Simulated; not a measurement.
# FeSb2 (Seinajokite): which magnetic order is lowest

A self-consistent run ends on one state, which hangs on the start. Several orders of FeSb2 (Seinajokite) are therefore started and their energies compared.

Method: LDA; plane-wave spin-polarised DFT, collinear, default PAW files, self-consistent single point.

## Step 1: Starting point

Symmetry: Pnn2, No. 34, orthorhombic system. The conventional cell has a = 5.833 Å, b = 6.538 Å, c = 3.197 Å, α = 90.00°, β = 90.00°, γ = 90.00°. Fe has 6 Sb at 2.53 to 2.68 Å nearest. Nearest to Sb lie 3 Fe at 2.53 to 2.68 Å. Farther neighbours are not listed.

## Step 2: Start 1: ferro ++

The first start has every moment pointing the same way.

input.yaml reads:

```yaml
crystal:
  lattice:
    - [5.8328, 0.0, 0.0]
    - [0.0, 6.5376, 0.0]
    - [0.0, 0.0, 3.1973]
  atoms:
    - { symbol: Fe, position: [0.0, 0.0, 0.0], spin: 2.8 }
    - { symbol: Fe, position: [0.5, 0.5, 0.5], spin: 2.8 }
    - { symbol: Sb, position: [0.1879, 0.355, 0.038] }
    - { symbol: Sb, position: [0.8121, 0.645, 0.038] }
    - { symbol: Sb, position: [0.3121, 0.855, 0.538] }
    - { symbol: Sb, position: [0.6879, 0.145, 0.538] }
magnetization:
  spin_polarized: true
kpoints:
  mp_grid: { grid: [8, 8, 14] }
hamiltonian:
  xc: lda
scf:
  occupations: { method: fermi_dirac, width: 0.1 }
checkpoint:
  write: ground.run
  compress: false
  write_wavefunctions: false
  write_every: 100000
output:
  write_density: true
  write_potential: true
  elf: true
  volumetric_format: npy
```

Run with:

```console
$ dft run input.yaml --threads 4 --pin off --max-ram 8192MiB --backend cpu --events-out ev --progress --plain --runs-dir out
```

Numbers of over 12 decimals in the logs are rounded to 6 here.

What it wrote:

```text
Engine: dft, aarch64-unknown-linux-gnu
Pseudopotentials: kind: paw
Pseudopotential: Fe, paw, valence charge 16, recommended cutoff 420 eV (normal), Fe.paw
Pseudopotential: Sb, paw, valence charge 15, recommended cutoff 420 eV (normal), Sb.paw
Functional definition: SPW92
  exchange = slater_x
  correlation = pw_c
Crystal: 6 atoms, lattice volume = 121.921 Å³
Basis set: ecut = 420 eV, 2389 PW (Γ)
Bands: 59, of which v1, the nominal top of the filled ones, is band 46 counted from 1 (45 counted from 0)
Symmetry: 4 space group operations
Space group: Pnn2 (ITA 34), of the structure as read, at distance tolerance 5.0e-5 Å
Magnetic group: BNS 34.156 (UNI 254), of the structure as read, at distance tolerance 5.0e-5 Å
k-points: 200 of 896 (time reversal used)
Non-local potential: Fe, projectors of the file, l = 0: 3, l = 1: 2, l = 2: 3, l = 3: 1
Non-local potential: Sb, projectors of the file, l = 0: 2, l = 1: 2, l = 2: 2, l = 3: 2
PAW form: soft (Blöchl's): semilocal exchange-correlation on the pseudo side does not see the compensation charge
PAW frozen core: Fe, regenerated for the run's functional, and the local potential with it (the file was generated under x = pbe(κ = 0.804, μ = 0.219515), c = pbe(β = 0.066725))
PAW frozen core: Sb, regenerated for the run's functional, and the local potential with it (the file was generated under x = pbe(κ = 0.804, μ = 0.219515), c = pbe(β = 0.066725))
PAW one-centre angular grid: Fe, 590 points (default); XC on 64 Gauss nodes
PAW one-centre angular grid: Sb, 590 points (default); XC on 64 Gauss nodes
Initial density: superposition of atomic densities (chi_scale 0.1, normalization cell)
Starting moments: Σ|m| = 5.6 μB on 2 of 6 sites
Initial wavefunctions: pseudopotential atomic-orbital guess
Functional: x = slater, c = lda
iter 1 solved again at ethr=2.93e-3 eV; its pass at ethr=3.10e-3 eV (dr2=2.69e0 eV) is discarded
SCF iter   1: F=—  HF=-34182.271656 eV  |F-HF|=—  |Δ(HF+E_count)|=         —  Δρ=7.99e-2 (↑7.99e-2 ↓7.33e-2)  dr2=2.73e0  dr2_m=6.15e0  M=1.878 μB ∫|m|=2.731 μB  β_m=0.30  ethr=2.93e-3  ⟨swp⟩=1.5  Hψ=122315  notcnv=0
Mixer restart at iter 1: flushing history
preconditioner: auto → Kerker (q_TF=auto, 2.603 Å⁻¹)  [metal: Δε(μ)=0.002 eV  Ē_g=20.587 eV  σ=0.100 eV  W_gap=0.00  n_scr=38 (ndim 8)  ℏωp=29.3 eV  f_vac=0.000  D(μ)=5.00/eV (n_scr^D=38)]
spin=Collinear: Kerker preconditioning applied to the charge; magnetization (m = ρ↑ − ρ↓) channel mixes plain (no charge-response kernel on spin).
SCF iter   2: F=—  HF=-34182.573522 eV  |F-HF|=—  |Δ(HF+E_count)|=   3.02e-1  Δρ=6.22e-2 (↑5.24e-2 ↓6.22e-2)  dr2=2.81e0  dr2_m=3.43e0  M=1.770 μB ∫|m|=2.571 μB  β_m=0.65  ethr=2.93e-3  ⟨swp⟩=1.5  Hψ=25770  notcnv=0
SCF iter   3: F=—  HF=-34184.300104 eV  |F-HF|=—  |Δ(HF+E_count)|=    1.73e0  Δρ=4.82e-2 (↑4.82e-2 ↓1.43e-2)  dr2=1.33e0  dr2_m=8.15e-1  M=0.796 μB ∫|m|=1.266 μB  β_m=0.59  ethr=2.93e-3  ⟨swp⟩=3.5  Hψ=52231  notcnv=0  defer=564
SCF iter   4: F=—  HF=-34183.502029 eV  |F-HF|=—  |Δ(HF+E_count)|=   7.98e-1  Δρ=7.50e-3 (↑6.80e-3 ↓7.50e-3)  dr2=1.97e-1  dr2_m=3.82e-2  M=0.627 μB ∫|m|=1.020 μB  β_m=0.70  ethr=1.45e-3  ⟨swp⟩=2.1  Hψ=48717  notcnv=0  defer=1329
SCF iter   5: F=—  HF=-34183.504449 eV  |F-HF|=—  |Δ(HF+E_count)|=   2.42e-3  Δρ=1.45e-2 (↑1.45e-2 ↓6.86e-3)  dr2=5.29e-1  dr2_m=2.25e-2  M=0.293 μB ∫|m|=0.503 μB  β_m=0.85  ethr=2.14e-4  ⟨swp⟩=2.2  Hψ=33900  notcnv=0  defer=1329  recentre
SCF iter   6: F=—  HF=-34183.654769 eV  |F-HF|=—  |Δ(HF+E_count)|=   1.50e-1  Δρ=1.01e-2 (↑1.01e-2 ↓2.17e-3)  dr2=7.78e-2  dr2_m=3.08e-2  M=0.448 μB ∫|m|=0.721 μB  β_m=0.92  ethr=2.14e-4  ⟨swp⟩=2.0  Hψ=34647  notcnv=0  defer=1264
SCF iter   7: F=—  HF=-34183.694535 eV  |F-HF|=—  |Δ(HF+E_count)|=   3.98e-2  Δρ=6.76e-3 (↑6.76e-3 ↓1.27e-3)  dr2=3.18e-2  dr2_m=1.61e-2  M=0.374 μB ∫|m|=0.591 μB  β_m=0.96  ethr=8.46e-5  ⟨swp⟩=2.0  Hψ=35501  notcnv=0  defer=1264
SCF iter   8: F=—  HF=-34183.699167 eV  |F-HF|=—  |Δ(HF+E_count)|=   4.63e-3  Δρ=3.15e-3 (↑3.15e-3 ↓1.27e-3)  dr2=3.53e-3  dr2_m=5.37e-3  M=0.249 μB ∫|m|=0.390 μB  β_m=0.98  ethr=3.46e-5  ⟨swp⟩=2.0  Hψ=37210  notcnv=0  defer=1264
[...]
SCF iter  13: F=—  HF=-34183.698753 eV  |F-HF|=—  |Δ(HF+E_count)|=   1.28e-6  Δρ=7.60e-5 (↑5.66e-5 ↓7.60e-5)  dr2=4.72e-7  dr2_m=4.88e-6  M=0.021 μB ∫|m|=0.032 μB  β_m=0.97  ethr=3.35e-9  ⟨swp⟩=2.4  Hψ=43003  notcnv=0  defer=1258
SCF iter  14: F=—  HF=-34183.698754 eV  |F-HF|=—  |Δ(HF+E_count)|=   7.05e-7  Δρ=1.85e-5 (↑1.85e-5 ↓1.63e-5)  dr2=1.51e-6  dr2_m=4.42e-9  M=0.002 μB ∫|m|=0.003 μB  β_m=0.97  ethr=5.13e-10  ⟨swp⟩=3.1  Hψ=48507  notcnv=0  defer=1258
SCF iter  15: F=—  HF=-34183.698754 eV  |F-HF|=—  |Δ(HF+E_count)|=   8.24e-8  Δρ=9.97e-6 (↑8.68e-6 ↓9.97e-6)  dr2=2.87e-8  dr2_m=9.24e-8  M=0.004 μB ∫|m|=0.005 μB  β_m=0.98  ethr=5.13e-10  ⟨swp⟩=2.0  Hψ=41526  notcnv=0  defer=1258
SCF iter  16: F=—  HF=-34183.698754 eV  |F-HF|=—  |Δ(HF+E_count)|=   2.72e-8  Δρ=8.58e-6 (↑1.59e-6 ↓8.58e-6)  dr2=7.78e-8  dr2_m=2.43e-8  M=0.002 μB ∫|m|=0.003 μB  β_m=0.90  ethr=3.12e-11  ⟨swp⟩=2.7  Hψ=44379  notcnv=0  defer=1258
SCF iter  17: F=—  HF=-34183.698754 eV  |F-HF|=—  |Δ(HF+E_count)|=   1.24e-9  Δρ=2.08e-6 (↑2.08e-6 ↓5.11e-7)  dr2=3.38e-9  dr2_m=1.48e-9  M=0.001 μB ∫|m|=0.001 μB  β_m=0.95  ethr=3.12e-11  ⟨swp⟩=2.4  Hψ=42566  notcnv=0  defer=1258
SCF iter  18: F=—  HF=-34183.698754 eV  |F-HF|=—  |Δ(HF+E_count)|=   1.82e-9  Δρ=6.36e-7 (↑6.36e-7 ↓5.56e-7)  dr2=4.67e-11  dr2_m=3.84e-10  M=0.000 μB ∫|m|=0.000 μB  β_m=0.97  ethr=3.68e-12  ⟨swp⟩=2.7  Hψ=43929  notcnv=0  defer=1258
SCF iter  19: F=-34183.698754 eV  HF=-34183.698754 eV  |F-HF|=1.46e-10  |Δ(HF+E_count)|=  1.16e-10  Δρ=1.80e-7 (↑1.80e-7 ↓1.69e-7)  dr2=1.54e-10  dr2_m=6.31e-14  M=0.000 μB ∫|m|=0.000 μB  ethr=1.00e-12  ⟨swp⟩=8.2  Hψ=93221  notcnv=0
SCF 1 converged in 19 iterations: F = -34183.698754 eV  dr2 = 1.54e-10
  greatest PAW one-centre occupation: 1.002 electrons in one spin orbital (limit 2), on the Fe atom at site 1 (counted from 0), in its partial waves of l = 1
Symmetry: 2 space group operations
k-points: 272 of 896 (time reversal used)
Initial density: read from a saved state, or passed on in memory by an earlier SCF of this step, an earlier step, the calling program or the single point that the run made first
Starting moments: Σ|m| = 5.6 μB on 2 of 6 sites; this step starts from the density that it was given
Initial wavefunctions: those read from a saved state, or passed on in memory by an earlier step or the calling program
iter 1 solved again at ethr=1.00e-12 eV; its pass at ethr=1.09e-6 eV (dr2=1.54e-10 eV) is discarded
SCF iter   1: F=—  HF=-34183.698754 eV  |F-HF|=—  |Δ(HF+E_count)|=         —  Δρ=1.79e-7 (↑1.79e-7 ↓1.70e-7)  dr2=1.54e-10  dr2_m=7.22e-14  M=0.000 μB ∫|m|=0.000 μB  ethr=1.00e-12  ⟨swp⟩=1.0  Hψ=142765  notcnv=0
preconditioner: auto → Kerker (q_TF=auto, 2.603 Å⁻¹)  [metal: Δε(μ)=0.024 eV  Ē_g=20.945 eV  σ=0.100 eV  W_gap=0.06  n_scr=38 (ndim 8)  ℏωp=29.3 eV  f_vac=0.000  D(μ)=3.66/eV (n_scr^D=26)]
spin=Collinear: Kerker preconditioning applied to the charge; magnetization (m = ρ↑ − ρ↓) channel mixes plain (no charge-response kernel on spin).
SCF iter   2: F=-34183.698754 eV  HF=-34183.698754 eV  |F-HF|=2.32e-8  |Δ(HF+E_count)|=   1.68e-9  Δρ=2.12e-6 (↑2.11e-6 ↓2.12e-6)  dr2=2.38e-8  dr2_m=7.25e-14  M=0.000 μB ∫|m|=0.000 μB  ethr=1.00e-12  ⟨swp⟩=1.0  Hψ=116907  notcnv=0
SCF 2 converged in 2 iterations: F = -34183.698754 eV  dr2 = 2.38e-8
WARN: the starting moments were not kept: the SCF closed with an absolute magnetisation of 3.0e-5 μB, where they sum to 5.6 μB in size (2 sites). That is at most 0.1 of that sum. Measured as dr2_m measures the in/out step, that magnetisation stands 5.3e-10 eV from none, at or under the dr2_threshold of 1.0e-7 eV: it is no larger than a step whose dr2_m would equal this threshold. The system may hold no moment; this S [...]
SCF converged after 19 iterations
Magnetization: 0.0000 μB (46.0000 up, 46.0000 down)
Absolute magnetization: 0.0000 μB (∫|ρ↑−ρ↓|, with the PAW one-centre terms)
Spin contamination: 0.0000 ħ² per cell (⟨S²⟩ above its minimum at these occupations)
Per-site moments (μB) at R_I (Å): [(1.2210233961252964e-5, 1.043104), (1.2210233961433313e-5, 1.043104), (-4.996467910996838e-7, 1.043104), (-4.996467910578366e-7, 1.043104), (-4.996467913593684e-7, 1.043104), (-4.996467909811797e-7, 1.043104)]
Free energy (F): -34183.698754 eV
Harris-Foulkes:  -34183.698754 eV  (|F-HF|=1.46e-10)
Internal energy: -34183.563630 eV  (E = F + TS)
E sigma→0 (E₀):  -34183.631192 eV
Entropy (-TS):   -0.135124 eV (-22.521 meV/atom)
Fermi energy:    13.132620 eV
--- Per-component energies (eV) ---
  E_band       = -1036.049582
  E_kinetic    = 1547.890976
  E_local      = -11063.797396  (includes V_loc(G=0)·N_el)
  E_nonlocal   = 1913.641861
  E_hartree    = 4926.046437
  E_xc         = -789.265275
  E_vxc        = -697.327939  (∫ρ·V_xc dr)
  E_paw        = -20323.203583  (= ΣΔE_a)
  E_vpaw       = -2588.552724  (= ΣTr[D̂ρ^β])
  E_aug_tail   = 0.001609  (compensation charges beyond the density's cutoff)
  E_ewald      = -10397.916624
  E_core_change = 3.038365  (= ΣΔE_core)
  E_smearing   = -0.135124  (= −TS)
  E_closure    = 0.000000  (closes the sum)
  Σ components = -34183.698754   (vs F -34183.698754, Δ=0.00e0)
--- Band table (eV; the first three rows and the last of 400) ---
  k-point 0 ↑: bands = [... 42 lower, 12.5336, 12.7888, 12.8189, 12.8670, 14.1338, 15.2349, 16.8761, 17.2023, ... 9 higher]
  k-point 1 ↑: bands = [... 42 lower, 12.5263, 12.7407, 12.7900, 12.8583, 14.0937, 14.7048, 16.8273, 16.8981, ... 9 higher]
  k-point 2 ↑: bands = [... 42 lower, 12.5000, 12.6058, 12.7058, 12.8180, 13.6090, 14.2503, 15.7888, 16.2836, ... 9 higher]
  k-point 199 ↓: bands = [... 42 lower, 12.2154, 12.3209, 12.9923, 13.2767, 13.3106, 13.3406, 14.9822, 15.3134, ... 9 higher]
```

Run time: 3.7 min. Hardware: 4 threads of Arm Neoverse V2, shared host; peak memory 2.4 GiB.

In the SCF lines HF is the Harris–Foulkes energy and dr2 the Hartree energy of the density residual, in eV; the loop may stop once dr2 is under the threshold and the program's other checks hold. Hψ counts applications of the Hamiltonian.

The site moment vanishes on all atoms.

The run ends non-magnetic by the rule used here (no moment over 0.15 μB; the largest is 0.000).

Valence density in the ab plane at fractional z = 0.000, with atoms of Fe and Sb within 0.2 Å of it. It is the smooth field of the valence electrons, not physical close to the nuclei.

Values in e/Å³, 17 rows by 16 columns, each cell a mean:
```
18  6  1  0  0  0  0  0  0  0  0  0  0  0  2 12
 3  1  0  0  0  0  0  0  0  0  0  0  0  0  1  2
 0  0  0  0  0  0  0  0  0  0  0  0  0  0  0  0
 0  0  0  0  0  0  0  0  0  0  0  0  1  1  1  0
 0  0  0  0  0  0  0  0  0  0  0  1  4  6  3  1
 0  0  0  0  0  0  0  0  0  0  1  3 11 16  6  1
 0  0  0  0  0  0  0  0  0  0  1  2  8 12  5  1
 0  0  0  0  0  0  0  0  0  0  0  1  2  3  1  1
 0  1  1  1  1  0  0  0  0  0  0  0  0  0  0  0
 0  1  5  6  3  1  0  0  0  0  0  0  0  0  0  0
 1  3 12 16  7  1  0  0  0  0  0  0  0  0  0  0
 0  2  8 11  5  1  0  0  0  0  0  0  0  0  0  0
 0  1  2  2  1  0  0  0  0  0  0  0  0  0  0  0
 0  0  1  1  0  0  0  0  0  0  0  0  0  0  0  0
 1  1  0  0  0  0  0  0  0  0  0  0  0  0  0  1
 8  3  1  0  0  0  0  0  0  0  0  0  0  0  1  6
28 10  1  0  0  0  0  0  0  0  0  0  0  0  3 19
```
Columns run along a (5.8 Å), rows up along b (6.5 Å). Atoms in or near the plane, at fractional coordinates: Fe at (0.00, 0.00), Sb at (0.19, 0.35), Sb at (0.81, 0.64).

ELF in the ab plane at fractional z = 0.000, with atoms of Fe and Sb within 0.2 Å of it. It is the smooth field of the valence electrons, not physical close to the nuclei.

Ten even steps from '_' (0.00) to '@' (0.84), each cell a mean:
```
%%++::--====::..__....::--::--##
==::::==++==--..____..--==--::::
::::--==++==--..__..::==****++--
++----------::....::========++**
++--............::--==--....::==
++--..____......--====::______--
++==::::::::::::--++==::____..==
##**==========--==++++==::::--++
##++----==++++==--==++++====++##
++--..__::==++==--::--------==**
==::______--++==::..........::++
==--____..--==--..............==
++==--::--====::....::::::::::==
==++++++++==::....::--======----
::::==++++::..__..::--++++==::::
**--::----::..__..::--++++::::++
@@**--::----........--==--::==%%
```
Columns run along a (5.8 Å), rows up along b (6.5 Å). Atoms in or near the plane, at fractional coordinates: Fe at (0.00, 0.00), Sb at (0.19, 0.35), Sb at (0.81, 0.64).

## Step 3: Start 2: antiferro q=(1/2,0,1/2) +−+−

Wavevectors q are in fractions of the reciprocal vectors of the first cell as typed.

Now an order with opposed moments, at the same cutoff and smearing.

The cell is doubled to 12 atoms to hold this order.

input.yaml, the sections that differ from step 2:

```yaml
crystal:
  lattice:
    - [11.6656, 0.0, 0.0]
    - [0.0, 6.5376, 0.0]
    - [5.8328, 0.0, 3.1973]
  atoms:
    - { symbol: Fe, position: [0.0, 0.0, 0.0], spin: 2.8 }
    - { symbol: Fe, position: [0.5, 0.0, 0.0], spin: -2.8 }
    - { symbol: Fe, position: [0.0, 0.5, 0.5], spin: 2.8 }
    - { symbol: Fe, position: [0.5, 0.5, 0.5], spin: -2.8 }
    - { symbol: Sb, position: [0.07495, 0.355, 0.038] }
    - { symbol: Sb, position: [0.57495, 0.355, 0.038] }
    - { symbol: Sb, position: [0.38705, 0.645, 0.038] }
    - { symbol: Sb, position: [0.88705, 0.645, 0.038] }
    - { symbol: Sb, position: [0.88705, 0.855, 0.538] }
    - { symbol: Sb, position: [0.38705, 0.855, 0.538] }
    - { symbol: Sb, position: [0.07495, 0.145, 0.538] }
    - { symbol: Sb, position: [0.57495, 0.145, 0.538] }
kpoints:
  mp_grid: { grid: [8, 7, 14] }
# magnetization, hamiltonian, scf, checkpoint: as in step 2
# output: removed
```

What it wrote:

```text
Error: lattice basis is severely non-reduced: shortest translation is 6.3946 Å, but the {-1,0,1}³ search on the as-given basis sees 6.5376 Å — symmetry detection works on the as-given basis, and so does FFT-grid sizing under basis.fft_grid_basis: typed, and both would misbehave. In the place of this lattice type its Niggli-reduced vectors on the same Cartesian axes, the atoms on those, and anew each key that counts a [...]
```

Wall time 0.02 s (4 threads); peak memory 0.033 GiB.

The input was rejected at the start.

The program's message: “Error: lattice basis is severely non-reduced: shortest translation is 6.3946 Å, but the {-1,0,1}³ search on the as-given basis sees 6.5376 Å — symmetry detection works on the as-given basis, and so do …”

## Step 4: Run 3 (antiferro +−)

A self-consistent run from these starting moments shows which magnetic state they lead to.

input.yaml, the sections that differ from step 3:

```yaml
crystal:
  lattice:
    - [5.8328, 0.0, 0.0]
    - [0.0, 6.5376, 0.0]
    - [0.0, 0.0, 3.1973]
  atoms:
    - { symbol: Fe, position: [0.0, 0.0, 0.0], spin: 2.8 }
    - { symbol: Fe, position: [0.5, 0.5, 0.5], spin: -2.8 }
    - { symbol: Sb, position: [0.1879, 0.355, 0.038] }
    - { symbol: Sb, position: [0.8121, 0.645, 0.038] }
    - { symbol: Sb, position: [0.3121, 0.855, 0.538] }
    - { symbol: Sb, position: [0.6879, 0.145, 0.538] }
kpoints:
  mp_grid: { grid: [8, 8, 14] }
# magnetization, hamiltonian, scf, checkpoint: as in step 3
```

What it wrote:

```text
[...]
Crystal: 6 atoms, lattice volume = 121.921 Å³
Basis set: ecut = 420 eV, 2389 PW (Γ)
Bands: 59, of which v1, the nominal top of the filled ones, is band 46 counted from 1 (45 counted from 0)
Symmetry: 2 space group operations
[...]
k-points: 272 of 896 (time reversal used)
[...]
Starting moments: Σ|m| = 5.6 μB on 2 of 6 sites
[...]
Per-site moments (μB) at R_I (Å): [(0.689437, 1.043104), (-0.689451, 1.043104), (0.00574676, 1.043104), (0.00574676, 1.043104), (-0.00574617, 1.043104), (-0.00574617, 1.043104)]
Free energy (F): -34183.701469 eV
[...]
Internal energy: -34183.542251 eV  (E = F + TS)
E sigma→0 (E₀):  -34183.621860 eV
Entropy (-TS):   -0.159218 eV (-26.536 meV/atom)
Fermi energy:    13.133618 eV
[...]
[key lines of the parts left out:]
SCF converged after 19 iterations
Magnetization: -0.0000 μB (46.0000 up, 46.0000 down)
```

It took 3.4 min on 4 threads; peak memory 2.4 GiB; 13 min of CPU time.

Site moment by atom:

```csv
atom,site moment (μB)
Fe1,0.689
Fe2,-0.689
Sb3,0.006
Sb4,0.006
Sb5,-0.006
Sb6,-0.006
```

The run ends antiferromagnetic, with moments up to 0.689 μB, 0.452 meV an atom below the first run in free energy.

(Part 1 of 2 ends here.)

[Logs and program files are shortened in this print: banners, set-up blocks, solver, clock and traceback lines can be left out without a mark of their own.]

[Logs are printed without paths, hosts, clocks, repeated set-up lines and the standing remarks that a program may print on its own settings, such as how far it seeks lower states.]

[Hosts, paths, dates, database ids (printed as entryN), source tags and the programs' standing remarks are cut or masked in the printed files.]

[Where a cell is said to come from a database of computed structures, the database is the Materials Project.]
